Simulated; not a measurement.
**S_i (4-fold void) in CaLa2S4 (I-42d), charge +1**

Aim: the structure, spin and electronic states of S_i (4-fold void) in CaLa2S4 (I-42d) with charge +1. The model is a cell of 56 host atoms with 1 S put in.

Calculated with an electronic-structure code; plane-wave PAW DFT, PBEsol and HSE06; relaxation and single points of a defect supercell at fixed charge in a uniform background.

Report form: the programs' logs are mostly left out.

In doubt: a hybrid run on one k-point (steps 3, 4), which bears on gaps, levels and energies.

## 1. The structure

The cell holds 57 atoms: 8 Ca, 16 La and 33 S. Its edges and angles: a = 12.120 Å, b = 12.120 Å, c = 12.088 Å, α = 60.1°, β = 60.1°, γ = 59.8°. It derives from CaLa2S4 (space group I-42d). Nearest the centre at fractional (0.375, 0.875, 0.625): S57 at 0.00 Å, S47 at 2.38 Å, S37 at 2.38 Å, S42 at 2.38 Å, S30 at 2.38 Å, La21 at 2.64 Å, La15 at 2.64 Å, La10 at 2.64 Å. The cell carries charge +1.

Known beforehand: the electronic dielectric constant, (7.84, 7.84, 7.91), and the static one, (19.34, 19.34, 21.06), from a response run on this crystal (DFPT, PBEsol) at that run's own cell.

The cell's shortest repeat is 12.1 Å.

The run is spin-polarised, with the moment locked to 1 μB.

## 2. Geometry, PBEsol

Each atom starts 0.05 Å or so off its site in a random direction: a symmetric start keeps its symmetry, and would miss off-centre moves and Jahn–Teller distortions. Forces are taken at one point at (¼, ¼, ¼). The cell holds 1 electron fewer than the neutral one, with a uniform background that keeps it neutral on the whole. The electron count is odd, so at least one spin is unpaired; this run locks the moment at 1 μB.

Input file qp1_M1.relax/input.yaml:

```yaml
crystal:
  lattice:
    - [0.0, 8.54729057, 8.59293813]
    - [8.54729057, 0.0, 8.59293813]
    - [8.54729057, 8.54729057, 0.0]
  atoms:
    - { symbol: Ca, position: [0.0, 0.0, 0.0] }
    - { symbol: Ca, position: [0.25, 0.25, 0.25] }
    - { symbol: Ca, position: [0.5, 0.5, 0.5] }
    - { symbol: Ca, position: [0.75, 0.75, 0.75] }
    - { symbol: Ca, position: [0.125, 0.625, 0.875] }
    - { symbol: Ca, position: [0.375, 0.875, 0.125] }
    - { symbol: Ca, position: [0.625, 0.125, 0.375] }
    - { symbol: Ca, position: [0.875, 0.375, 0.625] }
[... 44 atom lines left out ...]
    - { symbol: S, position: [0.026317, 0.774242, 0.651122] }
    - { symbol: S, position: [0.276317, 0.024242, 0.901122] }
    - { symbol: S, position: [0.526317, 0.274242, 0.151122] }
    - { symbol: S, position: [0.776317, 0.524242, 0.401122] }
  supercell: [1, 1, 1]
  defects: [{ interstitial: { symbol: S, position: [0.375, 0.875, 0.625] } }]
total_charge: 1
basis:
  ecutwfc: 420
  xc_grid: 2
hamiltonian:
  xc: pbesol
kpoints:
  mp_grid: { grid: [1, 1, 1], shift: [0.25, 0.25, 0.25] }
magnetization:
  spin_polarized: true
  initial_magnetization: 1
  spin_locking: { lock_magnetization: hard }
scf:
  occupations: { method: fixed }
  max_iter: 60
output:
  forces: true
  charged_corrections:
    epsilon: [7.84, 7.84, 7.91]
    static_epsilon: [19.34, 19.34, 21.06]
    defect_position: [0.375, 0.875, 0.625]
relax:
  f_tol: 0.02
  max_steps: 60
  random_displacement: { amplitude: 0.05, seed: 3766 }
checkpoint:
  write: "../qp1_M1.relax.run"
  compress: false
  write_wavefunctions: true
  write_every: 100000
```

Command:

```bash
> dft run input.yaml --threads 8 --pin off --max-ram 17899MiB --backend cpu --events-out ev --progress --plain --runs-dir out
```

Wall time 4.6 min (8 threads of Arm Neoverse V2, shared host); peak memory 4 GiB; 36 min of CPU time.

The steps of the relaxation:

| step | energy less that of the first step (eV) | largest force component (eV/Å) |
| --- | --- | --- |
| 1 | 0.0000 | 2.1641 |
| 2 | -1.7016 | 0.8432 |
| 3 | -2.1821 | 0.4425 |
| 4 | -2.4005 | 0.1550 |
| 5 | -2.3501 | 0.8550 |
| 6 | -2.5001 | 1.0471 |
| 7 | -2.6103 | 1.0571 |
| 8 | -2.7120 | 0.5856 |
| 9 | -2.6074 | 1.3206 |
| 10 | -2.8554 | 0.3018 |
| 11 | -2.9341 | 0.1427 |
| 12 | -2.9340 | 0.2129 |
| 13 | -2.9341 | 0.1422 |
| 14 | -2.9340 | 0.2130 |
| 15 | -2.9535 | 0.0289 |
| 16 | -2.9552 | 0.0278 |
| 17 | -2.9543 | 0.0696 |
| 18 | -2.9559 | 0.0151 |

Relaxation steps 5, 9, 12, 14, 17 were tried and not accepted.

The atoms that moved most (Å, from the sites as typed, ahead of the random displacement, the mean shift of all atoms taken out):

| atom | dx | dy | dz | length |
| --- | --- | --- | --- | --- |
| S57 | 0.488 | -0.322 | -0.569 | 0.816 |
| S37 | 0.122 | 0.219 | -0.598 | 0.648 |
| S30 | -0.163 | -0.086 | -0.330 | 0.378 |
| La10 | -0.215 | -0.156 | 0.044 | 0.269 |
| La21 | 0.101 | -0.062 | 0.224 | 0.253 |
| S47 | -0.011 | 0.108 | 0.145 | 0.181 |
| Ca5 | -0.040 | 0.030 | -0.168 | 0.175 |
| La18 | 0.106 | 0.127 | 0.012 | 0.166 |

The largest force component ends at 0.0151 eV/Å, within the tolerance of 0.02 eV/Å. The energy fell by 2.96 eV, counted from the randomly displaced start.

Neighbours of S57 at the end:

| atom | distance (Å) |
| --- | --- |
| S37 | 2.091 |
| La21 | 2.695 |
| La10 | 2.715 |
| La18 | 2.731 |
| S30 | 2.764 |
| S42 | 2.920 |
| S47 | 3.115 |
| S49 | 3.366 |
| La15 | 3.372 |

Among the atoms that came to bonding distance: S37–S57 2.09 Å (from 2.38).

## 3. Relaxing the atoms, HSE06

A change of functional changes the forces, most of all where a carrier localises, so the structure is relaxed again under HSE06.

The sampling is now the zone centre alone.

Input file qp1_M1.hrelax/input.yaml:

```yaml
crystal:
  checkpoint: "../qp1_M1.relax.run"
  host: checkpoint
total_charge: 1
basis:
  ecutwfc: 420
  xc_grid: 2
hamiltonian:
  xc: hse06
kpoints:
  mp_grid: { grid: [1, 1, 1] }
magnetization:
  spin_polarized: true
  initial_magnetization: 1
  spin_locking: { lock_magnetization: hard }
scf:
  occupations: { method: fixed }
  max_iter: 60
output:
  forces: true
  charged_corrections:
    epsilon: [7.84, 7.84, 7.91]
    static_epsilon: [19.34, 19.34, 21.06]
    defect_position: [0.375, 0.875, 0.625]
relax:
  f_tol: 0.03
  max_steps: 40
  escape_saddle: false
checkpoint:
  read: "../qp1_M1.relax.run"
  write: "../qp1_M1.hrelax.run"
  compress: false
  write_wavefunctions: true
  write_every: 100000
```

Wall time 17 min (8 threads); peak memory 3.8 GiB; 2.1 h of CPU time.

Relaxation path:

```csv
step,energy less that of the first step (eV),largest force component (eV/Å)
1,0.0000,0.3600
2,0.0067,0.3146
3,-0.0209,0.1465
4,-0.0255,0.0438
5,-0.0263,0.0400
6,-0.0267,0.0088
```

Relaxation step 2 was tried and not accepted.

The atoms that moved most (Å):

```csv
atom,dx,dy,dz,length
S30,-0.033,-0.019,-0.075,0.084
Ca3,-0.024,-0.003,0.004,0.025
S35,-0.006,-0.020,-0.011,0.023
Ca5,0.020,-0.005,-0.009,0.023
S50,0.021,-0.002,0.004,0.021
S36,0.000,0.002,-0.021,0.021
S37,-0.013,0.003,0.015,0.020
La22,-0.002,0.014,-0.009,0.017
```

The largest force component ends at 0.0088 eV/Å, within the tolerance of 0.03 eV/Å. The energy fell by 0.03 eV.

Neighbours of S57 at the end:

```csv
atom,distance (Å)
S37,2.057
La21,2.695
La10,2.723
La18,2.728
S30,2.828
S42,2.938
S47,3.119
S49,3.370
La15,3.380
```

## 4. Single point on the relaxed structure

The energy is taken again at one point at (¼, ¼, ¼), on the same structure. This run also reports how far each state near the gap is spread, and the spin density at the nuclei.

The sampling is now one point at (¼, ¼, ¼).

Input file qp1_M1.hybq/input.yaml:

```yaml
crystal:
  checkpoint: "../qp1_M1.hrelax.run"
  host: checkpoint
total_charge: 1
basis:
  ecutwfc: 420
  xc_grid: 2
hamiltonian:
  xc: hse06
kpoints:
  mp_grid: { grid: [1, 1, 1], shift: [0.25, 0.25, 0.25] }
magnetization:
  spin_polarized: true
  initial_magnetization: 1
  spin_locking: { lock_magnetization: hard }
scf:
  occupations: { method: fixed }
  max_iter: 60
output:
  forces: true
  charged_corrections:
    epsilon: [7.84, 7.84, 7.91]
    static_epsilon: [19.34, 19.34, 21.06]
    defect_position: [0.375, 0.875, 0.625]
  eigenvalues: true
  eigenstates: { localisation: true }
  populations: true
  efg: {}
  write_density: true
  write_potential: true
  volumetric_format: npy
checkpoint:
  read: "../qp1_M1.hrelax.run"
  write: "../qp1_M1.hybq.run"
  compress: false
  write_wavefunctions: false
  write_every: 100000
```

Wall time 12 min (8 threads); peak memory 6.4 GiB; 1.5 h of CPU time.

Under HSE06 at one point at (¼, ¼, ¼) the largest force component on this structure is 0.05 eV/Å.

From eigenstates.tsv, first k-point; energies on the run's zero. The participation number counts the atoms that a state is spread over, of 57; bands count from 0.

```csv
spin,band,energy (eV),occupation,participation,largest share on,share
down,220,8.302,1.00,30.8,S46,0.07
down,221,8.341,1.00,28.6,S47,0.09
down,222,8.407,1.00,34.5,S42,0.07
down,223,8.495,1.00,35.7,S39,0.05
down,224,8.512,1.00,31.7,S55,0.07
down,225,8.730,1.00,16.6,S47,0.17
down,226,10.161,0.00,4.7,S30,0.40
down,227,11.843,0.00,44.4,La11,0.05
down,228,11.939,0.00,36.5,La15,0.07
down,229,12.000,0.00,41.2,La15,0.06
down,230,12.137,0.00,43.7,La24,0.05
up,221,8.327,1.00,28.0,S47,0.09
up,222,8.383,1.00,33.9,S42,0.07
up,223,8.465,1.00,27.3,S31,0.08
up,224,8.490,1.00,32.9,S55,0.06
up,225,8.719,1.00,18.2,S47,0.16
up,226,8.797,1.00,8.6,S30,0.25
up,227,11.831,0.00,44.5,La11,0.05
up,228,11.923,0.00,34.7,La15,0.08
up,229,11.989,0.00,41.3,La15,0.06
up,230,12.128,0.00,43.6,La24,0.05
up,231,12.176,0.00,39.0,La19,0.06
```

Under HSE06 at one point at (¼, ¼, ¼), the highest filled state is spin up, spread over 9 of 57 atoms, and the lowest empty one, 1.36 eV above it, is spin down, spread over 5 of 57 atoms.

Valence electrons by atom (Löwdin), nearest atoms first, with the excess over far atoms of the same element, which can also hold differences between inequivalent host sites (the log counts sites from 0):

| atom | distance from the centre (Å) | electrons | excess |
| --- | --- | --- | --- |
| S57 | 0.82 | 5.889 | -0.659 |
| S42 | 2.48 | 6.578 | 0.031 |
| S47 | 2.55 | 6.613 | 0.065 |
| La15 | 2.59 | 10.422 | -0.054 |
| S30 | 2.77 | 6.476 | -0.072 |
| La18 | 2.78 | 10.533 | 0.057 |
| La10 | 2.84 | 10.562 | 0.085 |
| S37 | 2.84 | 6.307 | -0.241 |

The largest moments in the atoms' spheres: S30 0.41, S50 0.18, S57 0.07, La13 0.01, S35 0.01, La21 0.01 μB.

Contact couplings A = (2/3) μ0 ge μB gN μN ρs / (2S h), for each element's most abundant magnetic isotope:

```
atom  isotope  distance from the centre (Å)  contact spin density (e/Å³)  A (MHz)
La13    139La                          6.58                        0.617     58.2
 S50      33S                          5.45                         1.11     56.7
La21    139La                          2.84                        0.528     49.8
 S57      33S                          0.82                        0.724     36.9
 S30      33S                          2.77                        0.413     21.0
La15    139La                          2.59                        0.102      9.6
La22    139La                          5.03                      -0.0700     -6.6
La17    139La                          6.54                      -0.0629     -5.9
La10    139La                          2.84                      -0.0624     -5.9
La12    139La                          6.57                       0.0368      3.5
```

Spin density in the ac plane at fractional y = 0.875, through the centre, with atoms of Ca and La and S within 0.45 Å of it.

Values in units of 1e-2 e/Å³, 13 rows by 16 columns, each cell a mean:
```
 0.1  0.1  0.0  0.0  0.0  0.0  0.0  0.0  0.0  0.0  0.0  0.0  0.0  0.0  0.0  0.0
 0.1  0.3  0.1  0.0  0.0  0.0  0.0  0.0  0.0  0.0  0.0  0.0  0.0  0.0  0.0  0.0
 0.0  0.0 -0.1 -0.1 -0.1 -0.1  0.0  0.0  0.0  0.0  0.0  0.0  0.0  0.0  0.0  0.0
 0.0  0.0 -0.1  0.1  0.6  0.5  0.0  0.0  0.0  0.0  0.0  0.0  0.0  0.0  0.0  0.0
 0.0  0.0  0.0  0.3  2.1  3.0  0.7  0.0  0.0  0.0  0.0  0.0  0.0  0.0  0.0  0.0
 0.0  0.0  0.0  0.0  0.4  1.1  0.4  0.1  0.0  0.0  0.0  0.0  0.0  0.0  0.0  0.0
 0.0  0.0  0.0  0.0  0.0  0.0  0.0  0.0  0.0  0.0  0.0  0.0  0.0  0.0  0.0  0.0
 0.0  0.0  0.0  0.0  0.0  0.0  0.0  0.0  0.0  0.0  0.0  0.0  0.0  0.0  0.0  0.0
 0.0  0.0  0.0  0.0  0.0  0.0  0.0  0.0  0.0  0.0  0.0  0.0  0.1  0.0  0.0  0.0
 0.0  0.0  0.0  0.0  0.0  0.0  0.0  0.0  0.0  0.0  0.0  0.0  0.1  0.0  0.0  0.0
 0.0  0.0  0.0  0.0  0.0  0.0  0.0  0.0  0.0  0.0  0.0  0.0  0.0  0.0  0.0  0.0
 0.0  0.0  0.0  0.0  0.0  0.0  0.0  0.0  0.0  0.0  0.0  0.0  0.0  0.0  0.0  0.0
 0.0  0.0  0.0  0.0  0.0  0.0  0.0  0.0  0.0  0.0  0.0  0.0  0.0  0.1  0.0  0.0
```
Columns run along a (12.1 Å), rows up along c (12.1 Å). Atoms in or near the plane, at fractional coordinates: Ca at (0.38, 0.12), La at (0.26, 0.47), La at (0.00, 0.37), S at (0.65, 0.92), S at (0.12, 0.83), S at (0.80, 0.28), S at (0.29, 0.67).

Electrostatic potential energy in the ac plane at fractional y = 0.875, through the centre, with atoms of Ca and La and S within 0.45 Å of it. With pseudopotentials it is smooth inside the atoms' cores, unlike the true potential.

Ten even steps from '0' (-31 eV) to '9' (13 eV), each cell a mean:
```
9999999999999999999841137999865689
9888999998889999999951113899998899
8633589988778899999996212799999999
9611127998777899999999877899888889
9841103788887889999999999999987778
9986324666788899999999999999988778
9999987620258999864689988899999888
9999999720214899841148998899999998
8999999873102799973126999999999998
8899987787656899998767999999999998
9999863235789999998899999999999999
9999861000268999988788999999998888
7899973034027899988778899999987545
1478987300005899998877899999986200
3037899853236899999988899889997202
2005899998778999999999998533688620
1015899999999999899999998411158874
7667899999999999888999999731027998
9999999998777899988888889986457999
9999999998521378999988778999999999
9998889998500016899998878899999999
9999888999730003799999988999999999
8889999999985324789999999998778999
9989999999999877899977799998645799
```
Columns run along a (12.1 Å; values clipped at the 3rd and 97th percentile), rows up along c (12.1 Å). Atoms in or near the plane, at fractional coordinates: Ca at (0.38, 0.12), La at (0.26, 0.47), La at (0.00, 0.37), S at (0.65, 0.92), S at (0.12, 0.83), S at (0.80, 0.28), S at (0.29, 0.67).

Valence density in the ac plane at fractional y = 0.875, through the centre, with atoms of Ca and La and S within 0.45 Å of it. It is the smooth field of the valence electrons, not physical close to the nuclei.

Values in e/Å³, 13 rows by 16 columns, each cell a mean:
```
0.2 0.2 0.1 0.1 0.1 0.2 0.1 0.0 0.1 0.7 0.9 0.7 0.2 0.4 0.6 0.3
0.4 0.9 0.7 0.2 0.2 0.3 0.1 0.0 0.0 0.2 0.8 0.9 0.3 0.1 0.2 0.2
0.3 0.9 0.9 0.6 0.3 0.2 0.2 0.1 0.1 0.1 0.1 0.2 0.1 0.1 0.3 0.2
0.1 0.2 0.5 0.8 0.9 0.7 0.2 0.4 0.8 0.5 0.2 0.1 0.1 0.1 0.2 0.3
0.3 0.1 0.1 0.3 0.9 0.9 0.4 0.2 0.8 1.0 0.4 0.1 0.1 0.1 0.2 0.4
0.4 0.2 0.3 0.8 0.6 0.5 0.2 0.1 0.2 0.5 0.3 0.1 0.1 0.1 0.1 0.2
0.2 0.1 0.4 1.5 1.5 0.7 0.1 0.1 0.2 0.3 0.1 0.1 0.0 0.1 0.2 0.4
1.2 0.3 0.1 0.7 1.4 1.0 0.2 0.1 0.2 0.2 0.2 0.2 0.2 0.1 0.6 1.5
1.5 0.9 0.1 0.1 0.2 0.2 0.2 0.2 0.2 0.1 0.1 0.5 0.9 0.7 0.4 1.2
0.5 0.4 0.1 0.1 0.1 0.1 0.1 0.4 0.4 0.2 0.1 0.3 0.8 1.0 0.5 0.2
0.1 0.3 0.3 0.1 0.2 1.8 1.2 0.2 0.2 0.2 0.2 0.1 0.2 0.4 0.3 0.1
0.1 0.3 0.5 0.3 0.2 2.6 4.8 0.9 0.1 0.1 0.1 0.2 0.2 0.2 0.1 0.1
0.1 0.1 0.2 0.2 0.1 0.2 0.8 0.4 0.2 0.4 0.4 0.2 0.3 0.7 0.6 0.2
```
Columns run along a (12.1 Å), rows up along c (12.1 Å). Atoms in or near the plane, at fractional coordinates: Ca at (0.38, 0.12), La at (0.26, 0.47), La at (0.00, 0.37), S at (0.65, 0.92), S at (0.12, 0.83), S at (0.80, 0.28), S at (0.29, 0.67).

From the caveats of place-levels on the HSE06 run of this state at one point at (¼, ¼, ¼), each cut to its opening words:

- charge +1 (1 μB): how wide its charge is, is not read beside other atoms or cores, and a band state would take no correction
- charge +1 (1 μB): the far atoms show a dipole or second moment of the defect's charge, for which the correction takes or leaves out 0.126 eV: further moments aren't read, and [...]
- charge +1 (1 μB): its displacements don't fall off away from the defect: farther atoms stand 0.031 Å off the host's places
- charge +1 (1 μB): flagged: stability check not made

## 5. Results

```yaml
charge: +1
total_moment: 1.00 μB, locked in the input
energy_gained_in_the_first_finished_relaxation_of_this_state_as_set_up: 2.96 eV, from the start as set up
largest_displacement_from_the_places_given_at_the_start_hse06: 0.85 Å, counted against the far atoms
neighbours_of_s57_hse06: S 2.06, La 2.69, La 2.72, La 2.73, S 2.83, S 2.94 Å
correction_by_place_levels_image_charge_and_alignment_hse06: 0.25 eV
highest_filled_state_at_the_first_k_point: spin up, spread over 9 of 57 atoms
lowest_empty_state_at_the_first_k_point: 1.36 eV above it, spin down, spread over 5 of 57 atoms
largest_moment_in_an_atom_s_sphere: 0.41 μB on S30, 2.8 Å from the centre
largest_contact_hyperfine_coupling: 58 MHz (139La, La13)
```

**Reading.** At charge +1 the cell relaxes by 2.96 eV from its start (a figure that depends in part on that start) in its first finished relaxation; after the last one (HSE06) atoms stand up to 0.85 Å from the places given at the start; at the first k-point the highest filled state is spread over 9 of 57 atoms and the lowest empty one lies 1.36 eV above it. place-levels (HSE06) holds charge +1 at 1 μB, and puts (+1/0) at 0.51 eV above the valence top, with a gap of 2.91 eV. The energy fell by 2.956 eV from the randomly displaced start; against the sites as typed, S57 ends farthest off, by 0.82 Å, once the mean shift is taken out. S57 ends 0.81 Å from where it was put, so the defect's name tells the start alone. Under HSE06, first to last step the energy falls by 0.027 eV; the largest move, 0.08 Å, is that of S30. Limits: one k-point off the zone centre stands for the whole zone; spin–orbit coupling, which can matter with heavy atoms, is left out.

[Logs are printed without paths, hosts, clocks, repeated set-up lines and the standing remarks that a program may print on its own settings, such as how far it seeks lower states.]

[Hosts, paths, dates, database ids (printed as entryN), source tags and the programs' standing remarks are cut or masked in the printed files.]

[A defect's name tells the site on which it was built; relaxed atoms can leave that site.]

[For some hosts the program warned that the k-mesh of the response run may be too coarse for force constants and the static dielectric constant; such warnings are not shown here.]
